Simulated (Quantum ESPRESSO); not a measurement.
# k-mesh convergence of the electronic dielectric constant of zinc-blende BAs: the exponential law and its prediction for the 16×16×16 mesh

I need the electronic dielectric constant of BAs for its refractive index below the gap and for the splitting of its polar optical phonons. The linear-response run grows costly as the k-mesh is refined, so I want to know whether three affordable meshes already fix the converged value. A finished run with 16 divisions is kept out of the fit as a test.

I write ε(N) for the value on an N×N×N mesh and ε∞ for its limit at infinite N. Starting structures of one or more of the runs came from the Crystallography Open Database.

| quantity | symbol | value | unit | origin |
| --- | --- | --- | --- | --- |
| ε∞ on the mesh of 10×10×10 points | ε(10) | 9.715 | – | computed [1] |
| ε∞ on the mesh of 12×12×12 points | ε(12) | 9.634 | – | computed [1] |
| ε∞ on the mesh of 14×14×14 points | ε(14) | 9.611 | – | computed [1] |
| shortest lattice vector of the primitive cell | a | 3.346 | Å | from the cell |

[1] Computed: Quantum ESPRESSO 7.5, DFT LDA, scalar-relativistic, plane waves, PseudoDojo norm-conserving pseudopotentials.

## Why the error should be exponential

A uniform mesh integrates a periodic function of k exactly, except for its Fourier components at the lattice vectors of the N-fold supercell. The mesh error is the sum of those components.

BAs has an indirect gap, but the electronic response to a uniform field runs through vertical transitions, so the direct gap is the one that counts. It stays open everywhere in the zone. The integrand is then analytic in a strip of complex k, of half-width κ, and its Fourier components fall as exp(−κR).

I keep only the shortest supercell vectors, of length Na, and treat their amplitude A as constant:

ε(N) = ε∞ + A exp(−κNa) = ε∞ + A qᴺ

Linear response is self-consistent, so ε is not one single integral. Each zone sum in the cycle has the same kind of error, however, and to first order the form survives.

## Fixing the law

Three unknowns need three meshes. With equal spacing h = 2, the constant drops out of the differences:

δ₁ = ε(12) − ε(10) = 9.634 − 9.715 = −0.081

δ₂ = ε(14) − ε(12) = 9.611 − 9.634 = −0.023

ρ = qʰ = δ₂/δ₁ = (−0.023)/(−0.081) = 0.284

The steps still to come form a geometric series, δ₂(ρ + ρ² + …), which gives the limit:

ε∞ = ε(14) + δ₂ρ/(1 − ρ) = 9.611 + (−0.023) × 0.284/(1 − 0.284) = 9.602

The error left at N = 14 is 9.611 − 9.602 = 0.009, so the law reads

ε(N) = 9.602 + 0.009 × 0.284^((N−14)/2)

and for the withheld mesh

ε(16) = 9.602 + 0.009 × 0.284 = 9.605

The last printed digit matters here. Rounding can shift δ₂ by 0.001, about 4%. In the worst case this and the other roundings move the limit by about 0.002 and the prediction at N = 16 by about 0.001.

The decay constant follows from ρ and the lattice vector, which enters nowhere else:

κ = −ln ρ/(ha) = −ln(0.284)/(2 × 3.346 Å) = 0.188 Å⁻¹

For an error of a thousandth of the limit I set 0.009 × ρ^((N−14)/2) equal to 0.001 × 9.602 and solve for N:

N₀.₁% = 14 + 2 ln(0.001 × 9.602/0.009)/ln(0.284) = 14 + 2 × 0.06475/(−1.259) = 14

The finest fitted mesh therefore stands right at this tolerance.

## The rival power law

If one mesh point carried a wrong finite value, as at a point singularity, the error would follow that point's weight, 1/N³. I fit this law to the two finest meshes:

A₃ = −δ₂/(1/12³ − 1/14³) = 0.023/(1/12³ − 1/14³) = 107

ε_pow(16) = 9.611 − 107 × (1/14³ − 1/16³) = 9.598

Carried to infinite N, this law would fall by A₃/14³, roughly 0.04, below the value at N = 14. The exponential leaves only 0.009.

## A look back at the coarse meshes

Fixing the exponent at 3 gives the power law less freedom than the exponential has. The coarser members of the series, unused so far, allow a more general test.

Further members of the series, neither fitted nor withheld (the law needs three equally spaced meshes) (computed: Quantum ESPRESSO 7.5, DFT LDA, scalar-relativistic, plane waves, PseudoDojo norm-conserving pseudopotentials):

| N | ε∞ |
| --- | --- |
| 4 | 14.764 |
| 6 | 11.023 |
| 8 | 10.003 |

These are steps of a convergence series, not results for the material. From N = 4 to N = 10 the successive differences are roughly −3.7, −1.0 and −0.29. Continued with δ₁, their ratios are 0.27, 0.28 and 0.28, next to the fitted 0.284. An exponential keeps this ratio constant, whereas any single power of N makes it climb towards one. The series thus speaks against a power law of whatever exponent.

## Against the withheld mesh

| quantity | model | reference value | unit | model less reference |
| --- | --- | --- | --- | --- |
| ε∞ at N = 16, exponential law | 9.605 | 9.605 (a) | – | 0 |
| ε∞ at N = 16, 1/N³ law | 9.598 | 9.605 (a) | – | −0.0070 |

(a) Full calculation of the withheld mesh, by Quantum ESPRESSO 7.5, DFT LDA, scalar-relativistic, plane waves, PseudoDojo norm-conserving pseudopotentials.

The exponential prediction agrees with the full calculation within rounding. The cubic law comes out 0.007 too low, well beyond rounding: it makes the fall from 14 to 16 divisions about twice as large as it is.

The run at N = 16 tests the next step directly, but not the last 0.003 down to the limit. That part rests on the steady ratio. With this reservation the three meshes do fix the converged value, at 9.602 with an uncertainty of about 0.002 from rounding. The limit is also an LDA value: LDA usually puts ε∞ of a semiconductor too high by several percent, far more than the mesh error at N = 14.

The approach from above shows that the meshes give too much weight to regions where the integrand is large, which I take to be the zone centre or other points of small direct gap.

I trust κ less than the extrapolation. The true asymptote has a power of N before the exponential, and further shells of supercell vectors contribute. A factor N⁻ˢ adds s/N to the logarithmic slope κa; near N = 12 each unit of s would make the fitted κ too large by roughly 15%. Three points can't separate the two.

## Where the law holds

The law holds for an undoped crystal with filled bands and an open direct gap, on meshes with κNa well above one. On coarser meshes many shells contribute and a single exponential has no firm ground. On very fine ones the error sinks below the rounding and the other tolerances of the run.

A direct gap E with reduced mass μ, continued as E + ħ²k²/2μ, closes at imaginary k of size √(2μE)/ħ. Small gaps and light masses therefore narrow the strip and call for finer meshes. When the gap vanishes, or doping creates a sharp Fermi surface, the integrand is no longer analytic and a power law takes over. Electronic temperature or smearing rounds the Fermi edge and restores an exponential, but a slow one if the smearing is small.

Measured cost of this study's runs, whether or not they are used above (LDA, BAs, 2 atoms), all on 4 MPI ranks of Arm Neoverse V1, shared host:

| program | run | k-mesh | cutoff | runs | wall time |
| --- | --- | --- | --- | --- | --- |
| Quantum ESPRESSO's pw.x | cell relaxation | 10×10×10 | 106 Ry | 1 | 47 s |
| Quantum ESPRESSO's pw.x | SCF | 4×4×4 to 16×16×16 | 88 Ry | 7 | 2.1 to 22 s each |
| Quantum ESPRESSO's ph.x | phonons by linear response (altered settings) | 4×4×4 to 10×10×10 | 88 Ry | 4 | 28 s to 2.5 min each |
| Quantum ESPRESSO's ph.x | phonons by linear response | 12×12×12 to 16×16×16 | 88 Ry | 3 | 3.8 to 7.8 min each |

Each time is that of one step. Some steps read the files of earlier runs, which need not all be listed here.
